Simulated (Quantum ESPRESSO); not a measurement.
# Angle-resolved view of monolayer H-MoS2

Aim: the bands that angle-resolved photoemission would see on monolayer H-MoS2, and the vacuum level.

From the literature, measured:
- Band energy, valence band maximum at K above that at Gamma: 0.16 eV (scanning tunnelling spectroscopy; monolayer grown on HOPG; 77 K; Difference of STS thresholds assigned to K and Gamma; monolayer on graphite). “Determination of band alignment in the single-layer MoS2/WSe2 heterojunction”, 2015, pmc:4518320.
- Spin–orbit splitting, valence band splitting at K: 144 meV (ARPES, EDC fit, hv=31 eV; MBE-grown epitaxial monolayer islands on graphene/Ir(111); 20 K; From a fit to the energy distribution curve at K; supported on graphene/Ir(111)). “Narrow photoluminescence peak of epitaxial MoS2 on graphene/Ir(111)”, 2018, arxiv:1809.01886.
- Band energy, valence band maximum at Gamma, energy below the Fermi level (onset): 1.8 eV (ARPES, He I; CVD monolayer on sapphire; relative to the Fermi level, so depends on sample doping; measured at Gamma, not the K-point band maximum). “Type‐I Energy Level Alignment at the PTCDA—Monolayer MoS2 Interface Promotes Resonance Energy Transfer and Luminescence Enhancement”, 2021, pmc:8224443.

Main program and level: Quantum ESPRESSO 7.5; DFT, PBEsol, plane waves, ultrasoft GBRV pseudopotentials, scalar-relativistic, in the first sound run; inputs show where later runs differ.

Most raw output is cut from this account.

The database entry behind the starting cell differs from later determinations by our own check (about 0.3 % long), so it need not match the best structure at ambient conditions.

## Step 1: The starting structure

Symmetry: P6_3/mmc, No. 194, hexagonal system. The conventional cell has a = 3.169 Å, b = 3.169 Å, c = 12.324 Å, α = 90.00°, β = 90.00°, γ = 120.00°. Nearest to Mo lie 6 S at 2.41 Å. Nearest to S lie 3 Mo at 2.41 Å. Farther neighbours and most contacts between anions are not listed.

Coordinates:

```cif
data_structure
_symmetry_space_group_name_H-M 'P6_3/mmc'
_symmetry_Int_Tables_number 194
_cell_length_a 3.1690
_cell_length_b 3.1690
_cell_length_c 12.3240
_cell_angle_alpha 90.000
_cell_angle_beta 90.000
_cell_angle_gamma 120.000
_cell_volume 107.18
loop_
_atom_site_label
_atom_site_type_symbol
_atom_site_symmetry_multiplicity
_atom_site_Wyckoff_symbol
_atom_site_fract_x
_atom_site_fract_y
_atom_site_fract_z
_atom_site_occupancy
Mo1 Mo 2 c 0.66667 0.33333 0.75000 1
S1 S 4 f 0.66667 0.33333 0.37700 1
```

## Step 2: Projected DOS and spectra

projwfc.x splits the states by atom and shell, which the spectra need, since each shell has its own cross section.

projwfc.in

```
&projwfc
  prefix = 'pes'
  outdir = './tmp'
  filpdos = 'pes'
  ngauss = 0
  degauss = 0.00735
  DeltaE = 0.05
  Emin = -18.74
  Emax = 23.26
/
```

Started as:

```console
> OMP_NUM_THREADS=1 mpirun -n 4 projwfc.x -nk 4 -in projwfc.in > projwfc.out
```

Run time: 1.7 s. Hardware: 4 MPI ranks of AMD EPYC 9R45, shared host.

This step gave:

```yaml
zero_of_energy: valence-band maximum
gap_from_the_dos_mesh: 0.845 eV
share_of_occupied_states_in_no_projected_shell: 0.0072 of the occupied states in the window
```

This run's widths, added to any smearing of the DOS itself: Gaussian 0.3 eV, Lorentzian 0.05 eV. The intensity by binding energy, zero at the valence-band maximum; values in % of the maximum within 13 eV:

```csv
binding energy (eV),21.2 eV,60 eV,1486.7 eV,5414.7 eV,5950 eV
-1,0.247,0.234,0.127,0.0498,0.0464
0,2.26,1.90,1.13,0.437,0.407
1,56.5,44.0,26.5,9.25,8.48
2,44.4,57.2,24.0,9.21,8.58
3,56.1,55.2,28.1,10.4,9.62
4,69.4,71.5,36.3,14.6,13.7
5,34.6,39.4,19.4,8.53,8.07
6,67.3,71.3,34.5,13.5,12.6
7,1.58,1.85,0.891,0.406,0.387
8,0.239,0.286,0.155,0.0808,0.0777
9,0.127,0.180,0.111,0.0726,0.0710
10,0.0817,0.166,0.123,0.0989,0.0979
11,0.0577,0.248,0.219,0.204,0.203
12,-,1.16,1.14,1.13,1.12
13,-,76.7,77.6,79.0,79.1
14,-,10.9,11.5,12.8,12.9
15,-,1.81,1.98,2.32,2.35
16,-,0.119,0.113,0.114,0.114
```

Maxima picked by a test of local sharpness, so broad peaks and shoulders can be missing; peaks within 0.45 eV of a curve's cut are left out. Valence peaks, by row:

```csv
photon energy (eV),binding energy (eV),height (% of the maximum within 13 eV),main shell,its share (%)
21.2,5.891,69.21,Mo 4d,67.63
21.2,4.441,66.3,Mo 4d,67.11
21.2,3.791,88.94,Mo 4d,72.4
21.2,2.591,77.06,Mo 4d,66.02
21.2,1.391,100,Mo 4d,86.85
60,12.79,100,S 3s,82.49
60,5.891,73.28,S 3p,58.82
60,4.441,75.38,S 3p,55.61
60,3.791,88.7,S 3p,53.26
60,2.541,85.39,S 3p,61.5
60,1.391,79.63,Mo 4d,66.53
1487,12.79,100,S 3s,86.9
1487,5.891,35.44,Mo 4d,58.27
1487,4.441,39.06,Mo 4d,50.25
1487,3.791,44.8,Mo 4d,63.41
1487,2.591,40.31,Mo 4d,55.68
1487,1.391,47.37,Mo 4d,80.89
5415,12.79,100,S 3s,94.43
5415,5.891,13.82,Mo 4d,48.41
5415,4.441,18.84,S 3s,35.74
5415,3.791,16.72,Mo 4d,55.04
5415,2.541,15.62,Mo 4d,45.08
5415,1.391,16.74,Mo 4d,74.13
5950,12.79,100,S 3s,94.76
5950,5.891,12.92,Mo 4d,46.86
5950,4.441,18.01,S 3s,37.53
5950,3.791,15.5,Mo 4d,53.74
5950,2.541,14.56,Mo 4d,43.79
5950,1.391,15.38,Mo 4d,73.04
```

The spectra weight each projected shell by its atomic cross section (Dirac–Hartree–Slater) and angular factor, for unpolarised light with the analyser at 60° from the beam. Broadening, on top of any smearing of the DOS itself: a Gaussian of 0.3 eV and a Lorentzian of 0.05 eV plus 0 times the binding energy (full widths). Curves are cut 10 eV under the photon energy, above any shell that the free atom's threshold puts out of reach, or at the lower edge of the window: 11.2 eV at 21.2 eV, 16.7 eV at 60 eV, 16.7 eV at 1486.7 eV, 16.7 eV at 5414.7 eV and 16.7 eV at 5950 eV. Dipole terms alone, which is rough above 3 keV; no background, satellites or final-state effects.

How the area divides among the shells (%):

```csv
shell,21.2 eV,60 eV,1486.7 eV,5414.7 eV,5950 eV
Mo 5s,0.0,0.3,1.1,3.5,3.8
Mo 5p,0.2,0.2,1.0,1.9,2.0
Mo 4d,71.0,36.4,43.5,23.3,21.7
S 3s,0.0,19.1,33.2,59.7,61.6
S 3p,28.8,44.0,21.3,11.6,10.9
```

Cross sections used, in Mb an electron:

```
shell  21.2 eV   60 eV  1486.7 eV  5414.7 eV  5950 eV
Mo 5s    0.022   0.023     2.2e-4     1.8e-5   1.5e-5
Mo 5p    0.086  0.0054     7.5e-5     3.6e-6   2.8e-6
Mo 4d      5.0    0.24     8.4e-4     1.1e-5   8.0e-6
 S 3s        -    0.19     9.8e-4     4.3e-5   3.4e-5
 S 3p      1.1    0.18     2.5e-4     3.5e-6   2.5e-6
```

## Step 3: Relaxation

System of this step: MoS2. The cell holds 3 atoms: 2 S and 1 Mo. Cell: a = 3.169 Å, b = 3.169 Å, c = 18.130 Å, α = 90.0°, β = 90.0°, γ = 120.0°. It derives from MoS2. How the cell was made: sheets cut from a layered crystal; 1 sheet. Regions: L1, 1 atom (1 S); L2, 1 atom (1 Mo); L3, 1 atom (1 S). Vacuum lies along c.

Levels and vacuum steps follow bond lengths, so the atoms are relaxed first. A dispersion term is on.

relax.in

```
&control
  calculation = 'relax'
  prefix = 'pes'
  outdir = './tmp'
  pseudo_dir = './pp'
  tprnfor = .true.
  nstep = 45
  forc_conv_thr = 0.00117
/
&system
  ibrav = 0
  nat = 3
  ntyp = 2
  ecutwfc = 40.0
  ecutrho = 200.0
  occupations = 'smearing'
  nbnd = 21
  smearing = 'fd'
  degauss = 0.00147
  vdw_corr = 'dft-d3'
  dftd3_version = 4
/
&electrons
  conv_thr = 1.8e-08
  mixing_beta = 0.3
  electron_maxstep = 120
  mixing_mode = 'local-TF'
/
&ions
/
ATOMIC_SPECIES
S 32.0600 s_pbesol_v1.4.uspp.F.UPF
Mo 95.9500 mo_pbesol_v1.uspp.F.UPF
CELL_PARAMETERS angstrom
 3.169000000 0.000000000 0.000000000
 -1.584500000 2.744434505 0.000000000
 0.000000000 0.000000000 18.130296000
ATOMIC_POSITIONS crystal
S 0.666666667 0.333333333 0.586327769
Mo 0.333333333 0.666666667 0.500000000
S 0.666666667 0.333333333 0.413672231
K_POINTS automatic
12 12 1 0 0 0
```

Started as:

```console
> OMP_NUM_THREADS=1 mpirun -n 4 pw.x -nk 4 -in relax.in > relax.out
```

Wall time 23 s (4 MPI ranks); 93 s of CPU time.

Step by step:

```csv
step,energy less that of the first step (eV),largest force (eV/Å)
1,0.0000,0.3927
2,-0.0051,0.2403
3,-0.0079,0.0694
4,-0.0081,0.0013
```

The atoms that moved most (Å):

```
atom     dx     dy      dz  length
  S1  0.000  0.000  -0.021   0.021
  S3  0.000  0.000   0.021   0.021
```

Final coordinates:

```
CELL_PARAMETERS angstrom
3.16900 0.00000 0.00000
-1.58450 2.74443 0.00000
0.00000 0.00000 18.13030
ATOMIC_POSITIONS crystal
S 0.66667 0.33333 0.58519
Mo 0.33333 0.66667 0.50000
S 0.66667 0.33333 0.41481
```

Numbers from this step:

- free energy: -2552.7755 eV
- Fermi energy: 0.1141 eV
- gap on the k-mesh: 1.623 eV

The relaxation ends 2.7 meV an atom lower, with a largest force of 0.0013 eV/Å.

## Step 4: Self-consistent run

The self-consistent run comes first.

scf.in

```
&control
  calculation = 'scf'
  prefix = 'pes'
  outdir = './tmp'
  pseudo_dir = './pp'
  tprnfor = .true.
/
&system
  ibrav = 0
  nat = 3
  ntyp = 2
  ecutwfc = 40.0
  ecutrho = 200.0
  occupations = 'smearing'
  nbnd = 21
  smearing = 'fd'
  degauss = 0.00147
/
&electrons
  conv_thr = 1.8e-08
  mixing_beta = 0.3
  electron_maxstep = 120
  mixing_mode = 'local-TF'
/
ATOMIC_SPECIES
S 32.0600 s_pbesol_v1.4.uspp.F.UPF
Mo 95.9500 mo_pbesol_v1.uspp.F.UPF
CELL_PARAMETERS angstrom
 3.168999940 0.000000000 0.000000000
 -1.584499970 2.744433170 0.000000000
 0.000000000 0.000000000 18.130295470
ATOMIC_POSITIONS crystal
S 0.666666670 0.333333330 0.585192230
Mo 0.333333330 0.666666670 0.500000000
S 0.666666670 0.333333330 0.414807770
K_POINTS automatic
12 12 1 0 0 0
```

Started as:

```console
> OMP_NUM_THREADS=1 mpirun -n 4 pw.x -nk 4 -in scf.in > scf.out
```

Elapsed: 11 s, on 4 MPI ranks.

Numbers from this step:

| Quantity | Value |
| --- | --- |
| free energy | -2552.0610 eV |
| Fermi energy | 0.1140 eV |

## Step 5: Planar potential and vacuum level

pp.x writes the bare plus Hartree potential and average.x takes its planar mean, whose flat part in the vacuum is the vacuum level.

pp.in

```
&inputpp
  prefix = 'pes'
  outdir = './tmp'
  filplot = 'v.dat'
  plot_num = 11
/
```

average.in

```
1
v.dat
1.0
400
3
3.779
```

Started as:

```console
> OMP_NUM_THREADS=1 pp.x -in pp.in > pp.out
> OMP_NUM_THREADS=1 average.x < average.in > average.out
```

The job ended after 2.7 s (1 MPI rank).

This step gave:

```
ionisation potential, upper face                                    : 5.955 eV
upper vacuum level less the lowest empty level (Kohn–Sham affinity) : 4.332 eV
ionisation potential, lower face                                    : 5.955 eV
```

From the valence-band maximum. The planar mean, electrostatic potential by z:

```
z (Å)  planar mean, electrostatic potential (eV)
  0.0                                       5.96
  0.5                                       5.96
  1.0                                       5.96
  1.5                                       5.96
  2.0                                       5.96
  2.5                                       5.96
  3.0                                       5.96
  3.5                                       5.96
  4.0                                       5.95
  4.5                                       5.95
  5.0                                       5.94
  5.5                                       5.87
  6.0                                       5.53
  6.5                                       3.89
  7.0                                      -3.64
  7.5                                      -13.5
  8.0                                      -7.82
  8.5                                      -11.3
  9.0                                      -26.8
  9.5                                      -16.0
 10.0                                      -6.21
 10.5                                      -13.3
 11.0                                      -7.13
 11.5                                       2.84
 12.0                                       5.32
 12.5                                       5.82
 13.0                                       5.93
 13.5                                       5.95
 14.0                                       5.95
 14.5                                       5.95
 15.0                                       5.96
 15.5                                       5.96
 16.0                                       5.96
 16.5                                       5.96
 17.0                                       5.96
 17.5                                       5.96
 18.0                                       5.96
```

## Step 6: Bands by layer

The bands are solved at chosen points on the fixed potential, and their plane-wave coefficients give each state's share by layer.

bands.in

```
&control
  calculation = 'bands'
  prefix = 'pes'
  outdir = './tmp'
  pseudo_dir = './pp'
  verbosity = 'high'
/
&system
  ibrav = 0
  nat = 3
  ntyp = 2
  ecutwfc = 40.0
  ecutrho = 200.0
  occupations = 'smearing'
  nbnd = 21
  smearing = 'fd'
  degauss = 0.00147
/
&electrons
  conv_thr = 1.8e-08
  mixing_beta = 0.3
  electron_maxstep = 120
  mixing_mode = 'local-TF'
  diago_full_acc = .true.
/
ATOMIC_SPECIES
S 32.0600 s_pbesol_v1.4.uspp.F.UPF
Mo 95.9500 mo_pbesol_v1.uspp.F.UPF
CELL_PARAMETERS angstrom
 3.168999940 0.000000000 0.000000000
 -1.584499970 2.744433170 0.000000000
 0.000000000 0.000000000 18.130295470
ATOMIC_POSITIONS crystal
S 0.666666670 0.333333330 0.585192230
Mo 0.333333330 0.666666670 0.500000000
S 0.666666670 0.333333330 0.414807770
K_POINTS crystal
48
 0.33333333 0.33333333 0.00000000 1
 0.31666667 0.31666667 0.00000000 1
 0.30000000 0.30000000 0.00000000 1
 0.28333333 0.28333333 0.00000000 1
 0.26666667 0.26666667 0.00000000 1
 0.25000000 0.25000000 0.00000000 1
 ! [... 40 more points ...]
 0.36666667 0.26666667 0.00000000 1
 0.35000000 0.30000000 0.00000000 1
```

Started as:

```console
> OMP_NUM_THREADS=1 mpirun -n 4 pw.x -nk 4 -in bands.in > bands.out
```

It took 10 s on 4 MPI ranks; 40 s of CPU time.

A(k,E), total over k along the path and E. Zero: valence-band maximum.

Values in eV⁻¹, 12 rows by 16 columns, each cell a mean:
```
1.05 0.46 0.21 0.56 0.95 0.40 0.38 0.31 0.69 1.01 1.34 1.18 1.12 1.47 1.14 1.07
0.98 1.69 1.94 1.82 2.10 3.39 3.57 3.59 2.85 1.90 1.24 1.19 1.26 1.27 1.02 0.96
0.94 0.93 0.97 1.15 0.98 0.30 0.18 0.21 0.54 1.08 1.14 0.87 0.76 0.74 0.92 0.94
0.14 0.08 0.07 0.09 0.10 0.11 0.11 0.11 0.10 0.08 0.07 0.07 0.07 0.07 0.08 0.14
0.93 0.63 0.16 0.19 0.74 0.99 0.99 0.99 0.93 0.32 0.11 0.14 0.26 0.63 0.88 0.94
0.12 0.54 1.66 1.85 1.29 1.06 0.83 1.03 1.11 1.64 1.72 1.89 1.79 0.83 0.22 0.12
0.98 0.93 0.70 1.02 1.28 1.69 2.34 1.97 1.65 1.44 1.29 1.05 1.03 1.58 1.21 0.98
1.16 1.65 1.20 1.05 1.79 2.18 1.88 2.03 1.82 1.04 1.03 0.95 0.86 0.89 1.67 1.24
1.84 1.38 1.68 1.97 1.02 0.20 0.10 0.12 0.62 1.69 1.64 1.11 1.10 1.10 1.09 1.74
1.18 1.36 1.39 0.96 0.67 0.15 0.08 0.10 0.35 0.85 0.78 1.06 1.11 1.07 0.95 1.17
0.94 0.68 0.40 0.17 0.40 0.88 0.92 0.92 0.69 0.25 0.65 0.96 0.99 1.03 1.14 0.95
0.05 0.04 0.04 0.03 0.03 0.04 0.05 0.05 0.03 0.03 0.04 0.06 0.09 0.07 0.05 0.05
```
Columns: k along the path (Å⁻¹) from 0 to 3.13; rows upwards: E (eV) from -7.14 to 4.17.

A(k,E), top over k along the path and E. Zero: valence-band maximum.

Values in eV⁻¹, 12 rows by 16 columns, each cell a mean:
```
0.17 0.08 0.05 0.15 0.26 0.11 0.12 0.09 0.19 0.28 0.34 0.26 0.24 0.36 0.26 0.17
0.26 0.31 0.32 0.37 0.53 0.99 1.08 1.07 0.79 0.45 0.25 0.17 0.12 0.12 0.16 0.26
0.06 0.11 0.19 0.28 0.27 0.08 0.05 0.06 0.15 0.27 0.23 0.10 0.05 0.06 0.07 0.06
0.02 0.01 0.02 0.02 0.02 0.03 0.03 0.03 0.02 0.02 0.02 0.01 0.01 0.01 0.01 0.02
0.11 0.08 0.03 0.04 0.17 0.22 0.22 0.22 0.21 0.07 0.02 0.03 0.05 0.11 0.12 0.11
0.02 0.10 0.40 0.48 0.38 0.29 0.19 0.26 0.33 0.44 0.38 0.44 0.45 0.20 0.04 0.02
0.30 0.31 0.20 0.25 0.24 0.35 0.53 0.43 0.31 0.30 0.36 0.33 0.33 0.50 0.39 0.30
0.42 0.51 0.33 0.25 0.40 0.36 0.24 0.29 0.36 0.23 0.22 0.21 0.19 0.23 0.53 0.44
0.51 0.40 0.46 0.48 0.19 0.03 0.02 0.02 0.11 0.40 0.45 0.29 0.26 0.27 0.28 0.49
0.35 0.36 0.34 0.21 0.15 0.03 0.02 0.02 0.08 0.18 0.20 0.33 0.35 0.32 0.26 0.35
0.23 0.17 0.09 0.04 0.09 0.19 0.20 0.20 0.15 0.05 0.15 0.25 0.28 0.29 0.31 0.23
0.01 0.01 0.01 0.01 0.01 0.01 0.01 0.01 0.01 0.01 0.01 0.02 0.03 0.02 0.01 0.01
```
Columns: k along the path (Å⁻¹) from 0 to 3.13; rows upwards: E (eV) from -7.14 to 4.17.

A(k,E), middle over k along the path and E. Zero: valence-band maximum.

Values in eV⁻¹, 12 rows by 16 columns, each cell a mean:
```
0.48 0.17 0.06 0.11 0.16 0.07 0.07 0.05 0.11 0.17 0.25 0.23 0.22 0.30 0.36 0.49
0.24 0.66 0.76 0.56 0.53 0.68 0.64 0.67 0.63 0.50 0.41 0.54 0.67 0.71 0.45 0.23
0.46 0.40 0.35 0.38 0.26 0.06 0.03 0.04 0.13 0.33 0.47 0.51 0.51 0.43 0.47 0.46
0.07 0.03 0.03 0.03 0.02 0.02 0.02 0.02 0.02 0.02 0.02 0.03 0.03 0.03 0.04 0.07
0.53 0.33 0.06 0.05 0.18 0.20 0.19 0.19 0.21 0.08 0.03 0.04 0.07 0.24 0.44 0.53
0.04 0.21 0.45 0.39 0.15 0.10 0.12 0.12 0.09 0.29 0.47 0.46 0.36 0.19 0.08 0.04
0.11 0.08 0.09 0.22 0.36 0.32 0.35 0.32 0.40 0.37 0.20 0.10 0.10 0.15 0.12 0.11
0.08 0.18 0.16 0.15 0.31 0.74 0.82 0.81 0.47 0.17 0.16 0.14 0.13 0.11 0.16 0.09
0.36 0.26 0.31 0.39 0.32 0.07 0.04 0.04 0.21 0.36 0.29 0.26 0.29 0.29 0.26 0.35
0.11 0.18 0.23 0.27 0.22 0.05 0.03 0.03 0.12 0.27 0.15 0.10 0.10 0.11 0.11 0.10
0.10 0.09 0.08 0.05 0.13 0.31 0.33 0.32 0.24 0.08 0.16 0.18 0.14 0.14 0.13 0.10
0.01 0.01 0.01 0.01 0.01 0.01 0.02 0.02 0.01 0.01 0.01 0.01 0.01 0.01 0.01 0.01
```
Columns: k along the path (Å⁻¹) from 0 to 3.13; rows upwards: E (eV) from -7.14 to 4.17.

Peaks of A(k,E) at the labelled points: for each region the eleven nearest the zero at most, each over 6 % of that point's highest, and the highest may be left out; weight and spread sum the levels within three half widths or 0.3 eV, so near peaks share levels. Peaks of the spectral function, the first 40 of 78 rows:

| point | weight on | E (eV) | A (1/eV) | weight near the peak | rms spread of levels (eV) |
| --- | --- | --- | --- | --- | --- |
| K | total | -5.58 | 3.234 | 1 | 0 |
| K | total | -4.7 | 3.385 | 1 | 0 |
| K | total | -4.2 | 3.442 | 1 | 0 |
| K | total | -3.62 | 3.395 | 1 | 0 |
| K | total | -2.92 | 3.323 | 1 | 0 |
| K | total | -2.14 | 3.27 | 1 | 0 |
| K | total | -0.06 | 3.203 | 1 | 0 |
| K | total | 1.62 | 3.216 | 1 | 0 |
| K | total | 3.08 | 3.306 | 1 | 0 |
| K | total | 3.62 | 3.318 | 1 | 0 |
| K | top | -5.58 | 0.778 | 0.239 | 0 |
| K | top | -4.7 | 1.055 | 0.314 | 0 |
| K | top | -4.2 | 0.959 | 0.277 | 0 |
| K | top | -3.62 | 0.923 | 0.269 | 0 |
| K | top | -2.92 | 1.27 | 0.388 | 0 |
| K | top | -2.14 | 0.985 | 0.301 | 0 |
| K | top | -0.06 | 0.366 | 0.113 | 0 |
| K | top | 1.62 | 0.177 | 0.053 | 0 |
| K | top | 3.08 | 0.958 | 0.296 | 0 |
| K | top | 3.62 | 0.477 | 0.139 | 0 |
| K | middle | -5.58 | 0.354 | 0.109 | 0 |
| K | middle | -4.7 | 0.208 | 0.055 | 0 |
| K | middle | -4.2 | 0.507 | 0.147 | 0 |
| K | middle | -3.62 | 0.924 | 0.284 | 0 |
| K | middle | -2.14 | 0.382 | 0.116 | 0 |
| K | middle | -0.06 | 1.878 | 0.59 | 0 |
| K | middle | 1.62 | 1.599 | 0.499 | 0 |
| K | middle | 3.08 | 0.686 | 0.196 | 0 |
| K | middle | 3.62 | 1.625 | 0.501 | 0 |
| Γ | total | -5.76 | 3.19 | 1 | 0 |
| Γ | total | -2.74 | 6.458 | 2 | 0 |
| Γ | total | -1.6 | 7.144 | 3 | 0.089 |
| Γ | total | 0 | 3.243 | 1 | 0 |
| Γ | total | 2.78 | 6.983 | 2 | 0 |
| Γ | total | 3.1 | 6.936 | 2 | 0 |
| Γ | top | -5.76 | 0.696 | 0.218 | 0 |
| Γ | top | -2.74 | 0.786 | 0.24 | 0 |
| Γ | top | -1.76 | 1.266 | 0.687 | 0.093 |
| Γ | top | -1.6 | 1.447 | 0.687 | 0.093 |
| Γ | top | 0 | 0.732 | 0.226 | 0 |

States with weight above 0.08 nearest the zero at K of the zone, within the window kept, -5.9 to 4.2 eV (levels that the program groups as degenerate share a row):

```
E (eV)  weight, total  weight, top  weight, middle
 -5.57           1.00         0.24            0.11
 -4.71           1.00         0.31            0.06
 -4.20           1.00         0.28            0.15
 -3.62           1.00         0.27            0.28
 -2.93           1.00         0.39            0.02
 -2.15           1.00         0.30            0.12
 -0.07           1.00         0.11            0.59
  1.62           1.00         0.05            0.50
  3.08           1.00         0.30            0.20
  3.62           1.00         0.14            0.50
```

States with weight above 0.08 nearest the zero at Γ of the zone, within the window kept, -5.9 to 4.2 eV (levels that the program groups as degenerate share a row):

| E (eV) | weight, total | weight, top | weight, middle |
| --- | --- | --- | --- |
| -5.76 | 1.00 | 0.22 | 0.36 |
| -2.75 | 2.00 | 0.24 | 0.91 |
| -1.78 | 1.00 | 0.30 | 0.05 |
| -1.59 | 2.00 | 0.38 | 0.34 |
| 0.00 | 1.00 | 0.23 | 0.19 |
| 2.78 | 2.00 | 0.56 | 0.27 |
| 3.09 | 2.00 | 0.67 | 0.44 |

States with weight above 0.08 nearest the zero at M of the zone, within the window kept, -5.9 to 4.2 eV (levels that the program groups as degenerate share a row):

```csv
E (eV),"weight, total","weight, top","weight, middle"
-5.92,1.00,0.28,0.14
-4.89,1.00,0.34,0.05
-4.17,1.00,0.24,0.30
-3.28,1.00,0.21,0.14
-1.87,1.00,0.33,0.09
-1.02,1.00,0.32,0.09
-0.68,1.00,0.18,0.33
2.25,1.00,0.06,0.72
2.78,1.00,0.10,0.50
3.88,1.00,0.21,0.17
```

[end of part 1 of 2]

[Logs are printed without paths, hosts, clocks, repeated set-up lines and the standing remarks that a program may print on its own settings, such as how far it seeks lower states.]

[Hosts, paths, dates, database ids (printed as entryN), source tags and the programs' standing remarks are cut or masked in the printed files.]

[Maps of the electrostatic potential energy from the unnamed code leave out the sawtooth potential of an applied field or a dipole correction, so their vacuum need not be flat; work functions include it.]
